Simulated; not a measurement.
# Collinear magnetic orders of EuSi3Rh

Does EuSi3Rh prefer parallel or opposed moments?

Calculated with an electronic-structure code; PBE with U = 6 eV on Eu f; plane-wave spin-polarised DFT, collinear, PAW, self-consistent single point; PAW set soft_1.

Most raw output is cut from this account.

In doubt: couplings from runs with rigid moments are approximate, which bears on exchange couplings and what follows from them.

## 1. The structure

It takes space group I4mm (No. 107, tetragonal). The conventional cell has a = 4.211 Å, b = 4.211 Å, c = 9.885 Å, α = 90.00°, β = 90.00°, γ = 90.00°. Eu has 12 Si at 3.10 to 3.33 Å and 5 Rh at 3.34 to 3.44 Å nearest. Si has 1 Rh at 2.38 Å and 4 Si at 2.58 Å and 4 Eu at 3.10 Å nearest. Si has 2 Rh at 2.36 Å and 6 Si at 2.58 to 2.98 Å and 4 Eu at 3.17 to 3.33 Å nearest. Nearest to Rh lie 5 Si at 2.36 to 2.38 Å and 5 Eu at 3.34 to 3.44 Å. Farther neighbours are not listed.

## 2. Run 1 (ferro +)

A self-consistent run from these starting moments shows which magnetic state they lead to.

All moments start parallel, the simplest order.

input.yaml

```yaml
crystal:
  lattice:
    - [-2.10541279, 2.10541279, 4.94247854]
    - [2.10541279, -2.10541279, 4.94247854]
    - [2.10541279, 2.10541279, -4.94247854]
  atoms:
    - { symbol: Eu, position: [0.00259522, 0.00259522, 0.0], spin: 7.0 }
    - { symbol: Si, position: [0.41406473, 0.41406473, 0.0] }
    - { symbol: Si, position: [0.26334815, 0.76334815, 0.5] }
    - { symbol: Si, position: [0.76334815, 0.26334815, 0.5] }
    - { symbol: Rh, position: [0.65464475, 0.65464475, 0.0] }
magnetization:
  spin_polarized: true
kpoints:
  mp_grid: { grid: [10, 10, 10] }
hamiltonian:
  xc: pbe
  hubbard:
    sites: [{ species: Eu, l: f, u_eff: 6.0 }]
    projectors: ortho-atomic
  pseudopotentials: { kind: paw, paw: { folder: soft_1 } }
scf:
  occupations: { method: fermi_dirac, width: 0.05 }
  lower_state_search: "off"
checkpoint:
  write: ground.run
  compress: false
  write_wavefunctions: false
  write_every: 100000
```

The run is started by

```sh
dft run input.yaml --threads 4 --pin off --max-ram 8192MiB --backend cpu --events-out ev --progress --plain --runs-dir out
```

It took 22 s on 4 threads of AMD EPYC 7B13 (Zen 3), shared host; peak memory 0.81 GiB.

Site moment by atom:

| atom | site moment (μB) |
| --- | --- |
| Eu1 | 6.83 |
| Si2 | -0.01 |
| Si3 | -0.02 |
| Si4 | -0.02 |
| Rh5 | -0.02 |

The run ends ferromagnetic, with moments up to 6.83 μB.

## 3. Order 2, typed as antiferro q=(0,0,1/2) +−

Wavevectors q are in fractions of the reciprocal vectors of the first cell as typed.

Opposed moments come next; the k mesh has the same density, so that energies compare.

The cell is doubled to 10 atoms to hold this order.

input.yaml, the sections that differ from step 2:

```yaml
crystal:
  lattice:
    - [-2.10541279, 2.10541279, 4.94247854]
    - [2.10541279, -2.10541279, 4.94247854]
    - [4.21082558, 4.21082558, -9.88495708]
  atoms:
    - { symbol: Eu, position: [0.00259522, 0.00259522, 0.0], spin: 7.0 }
    - { symbol: Eu, position: [0.00259522, 0.00259522, 0.5], spin: -7.0 }
    - { symbol: Si, position: [0.41406473, 0.41406473, 0.0] }
    - { symbol: Si, position: [0.41406473, 0.41406473, 0.5] }
    - { symbol: Si, position: [0.26334815, 0.76334815, 0.25] }
    - { symbol: Si, position: [0.26334815, 0.76334815, 0.75] }
    - { symbol: Si, position: [0.76334815, 0.26334815, 0.25] }
    - { symbol: Si, position: [0.76334815, 0.26334815, 0.75] }
    - { symbol: Rh, position: [0.65464475, 0.65464475, 0.0] }
    - { symbol: Rh, position: [0.65464475, 0.65464475, 0.5] }
kpoints:
  mp_grid: { grid: [10, 10, 5] }
# magnetization, hamiltonian, scf, checkpoint: as in step 2
```

Run time: 31 s. Hardware: 4 threads; peak memory 1.8 GiB.

Site moment by atom:

| atom | site moment (μB) |
| --- | --- |
| Eu1 | 6.84 |
| Eu2 | -6.84 |
| Si3 | 0.00 |
| Si4 | 0.00 |
| Si5 | 0.00 |
| Si6 | 0.00 |
| Si7 | 0.00 |
| Si8 | 0.00 |
| Rh9 | -0.01 |
| Rh10 | 0.01 |

The run ends antiferromagnetic, with moments up to 6.84 μB, 0.195 meV an atom below the first run in free energy.

## 4. Run 3 (antiferro q=(0,1/2,0) +−)

The density is converged from the given moments; the state reached depends on that start.

The cell is doubled to 10 atoms to hold this order.

This run holds the same structure in another cell (b 5.770 → 11.540 Å, c 11.540 → 5.770 Å).

input.yaml, the sections that differ from step 3:

```yaml
crystal:
  lattice:
    - [-2.10541279, 2.10541279, 4.94247854]
    - [4.21082558, -4.21082558, 9.88495708]
    - [2.10541279, 2.10541279, -4.94247854]
  atoms:
    - { symbol: Eu, position: [0.00259522, 0.00129761, 0.0], spin: 7.0 }
    - { symbol: Eu, position: [0.00259522, 0.50129761, 0.0], spin: -7.0 }
    - { symbol: Si, position: [0.41406473, 0.207032365, 0.0] }
    - { symbol: Si, position: [0.41406473, 0.707032365, 0.0] }
    - { symbol: Si, position: [0.26334815, 0.381674075, 0.5] }
    - { symbol: Si, position: [0.26334815, 0.881674075, 0.5] }
    - { symbol: Si, position: [0.76334815, 0.131674075, 0.5] }
    - { symbol: Si, position: [0.76334815, 0.631674075, 0.5] }
    - { symbol: Rh, position: [0.65464475, 0.327322375, 0.0] }
    - { symbol: Rh, position: [0.65464475, 0.827322375, 0.0] }
kpoints:
  mp_grid: { grid: [10, 5, 10] }
# magnetization, hamiltonian, scf, checkpoint: as in step 3
```

Run time: 54 s. Hardware: 4 threads; peak memory 2.5 GiB.

Site moment by atom:

| atom | site moment (μB) |
| --- | --- |
| Eu1 | 6.84 |
| Eu2 | -6.84 |
| Si3 | 0.00 |
| Si4 | 0.00 |
| Si5 | 0.00 |
| Si6 | 0.00 |
| Si7 | 0.00 |
| Si8 | 0.00 |
| Rh9 | 0.00 |
| Rh10 | 0.00 |

The run ends antiferromagnetic, with moments up to 6.84 μB.

## 5. Run 4 (antiferro q=(1/2,1/2,1/2) +−)

This order needs a doubled cell of 10 atoms.

This run holds the same structure in another cell (a 5.770 → 11.540 Å, b 11.540 → 9.885 Å, c 5.770 → 4.211 Å, α 137.2 → 90.0°, β 137.2 → 68.6°, γ 62.1 → 31.1°).

input.yaml, the sections that differ from step 4:

```yaml
crystal:
  lattice:
    - [-4.21082558, 4.21082558, 9.88495708]
    - [0.0, 0.0, 9.88495708]
    - [0.0, 4.21082558, 0.0]
  atoms:
    - { symbol: Eu, position: [0.0, 0.00259522, 0.0], spin: 7.0 }
    - { symbol: Eu, position: [0.5, 0.00259522, 0.0], spin: -7.0 }
    - { symbol: Si, position: [0.0, 0.41406473, 0.0] }
    - { symbol: Si, position: [0.5, 0.41406473, 0.0] }
    - { symbol: Si, position: [0.5, 0.76334815, 0.5] }
    - { symbol: Si, position: [0.0, 0.76334815, 0.5] }
    - { symbol: Si, position: [0.0, 0.26334815, 0.5] }
    - { symbol: Si, position: [0.5, 0.26334815, 0.5] }
    - { symbol: Rh, position: [0.0, 0.65464475, 0.0] }
    - { symbol: Rh, position: [0.5, 0.65464475, 0.0] }
kpoints:
  mp_grid: { grid: [5, 10, 10] }
# magnetization, hamiltonian, scf, checkpoint: as in step 4
```

The job ended after 25 s (4 threads; peak memory 1.4 GiB).

The run ends antiferromagnetic, with moments up to 6.84 μB, 0.848 meV an atom below the first run in free energy.

## 6. Ranking

Lowest of the starts tried; no proof of the ground state. Ranking, by row:

| typed order | final state | order kept | energy over the lowest (meV an atom) | energy (meV a magnetic atom) | largest moment (μB) | net moment (μB a cell) | atoms |
| --- | --- | --- | --- | --- | --- | --- | --- |
| antiferro q=(1/2,1/2,1/2) +- | antiferromagnetic | yes | 0 | 0 | 6.836 | 0 | 10 |
| antiferro q=(0,0,1/2) +- | antiferromagnetic | yes | 0.653 | 3.265 | 6.841 | 0 | 10 |
| antiferro q=(0,1/2,0) +- | antiferromagnetic | yes | 0.82 | 4.101 | 6.837 | 0 | 10 |
| ferro + | ferromagnetic | yes | 0.848 | 4.242 | 6.831 | 6.918 | 5 |

## 7. Against a Heisenberg model

Couplings from a run on the lowest state (rigid moments), the nearest shells, then any above a tenth of the largest J:

| pair | distance (Å) | mean J (meV) | range within the shell (meV) |
| --- | --- | --- | --- |
| Eu–Eu | 4.21 | 0.204 | 0 |
| Eu–Eu | 5.77 | -0.0562 | 0 |
| Eu–Eu | 5.96 | 0.0455 | 0 |
| Eu–Eu | 8.29 | -0.0864 | 0 |
| Eu–Eu | 8.42 | 0.0228 | 0 |
| Eu–Eu | 9.42 | -0.0162 | 0 |
| Eu–Eu | 9.88 | 0.147 | 0 |
| Eu–Eu | 10.21 | -0.0258 | 0 |
| Eu–Eu | 10.74 | 0.0222 | 0 |

With E = −Σ J e·e over ordered pairs, summed pair by pair out to 11.82 Å, the orders cost (meV a magnetic atom):

| typed order | self-consistent | from the couplings |
| --- | --- | --- |
| antiferro q=(1/2,1/2,1/2) +- | 0.0 | 0.0 |
| antiferro q=(0,0,1/2) +- | 3.3 | 3.7 |
| antiferro q=(0,1/2,0) +- | 4.1 | 3.8 |
| ferro + | 4.2 | 4.0 |

## 8. Results

```
lowest state found                : antiferromagnetic (typed antiferro q=(1/2,1/2,1/2) +−)
largest site moment in that state : 6.84 μB
net moment a cell in that state   : 0 μB
next state                        : antiferromagnetic, 3.27 meV a magnetic atom higher
```

In words: Of the runs that finished, the antiferromagnetic state from the start «antiferro q=(1/2,1/2,1/2) +−» lies lowest, with moments up to 6.84 μB, 3.3 meV a magnetic atom below the next, another antiferromagnetic state. The moments on Eu change by no more than 1 % between the orders, so they keep their size. The couplings rank the orders as the self-consistent runs do; the largest miss is 0.474 meV, on an order at 3.27 meV.

What this leaves open: Only free energies at a smearing of 0.05 eV are compared; with states at the Fermi level the differences shift at zero width. Only 4 distinct collinear end states were compared; further patterns, canted and longer-period orders are not in the ranking. The cell is a computed entry of a database, at its computed volume; whether it is the phase that this substance takes at low temperature was not checked, so the results belong to this structure alone. The program's own search for lower states was off in the run that this rests on. The 4f shell is half filled, so it carries no orbital moment to first order.

[Logs and program files are shortened in this print: banners, set-up blocks, solver, clock and traceback lines can be left out without a mark of their own.]

[Logs are printed without paths, hosts, clocks, repeated set-up lines and the standing remarks that a program may print on its own settings, such as how far it seeks lower states.]

[Hosts, paths, dates, database ids (printed as entryN), source tags and the programs' standing remarks are cut or masked in the printed files.]

[Where a cell is said to come from a database of computed structures, the database is the Materials Project.]
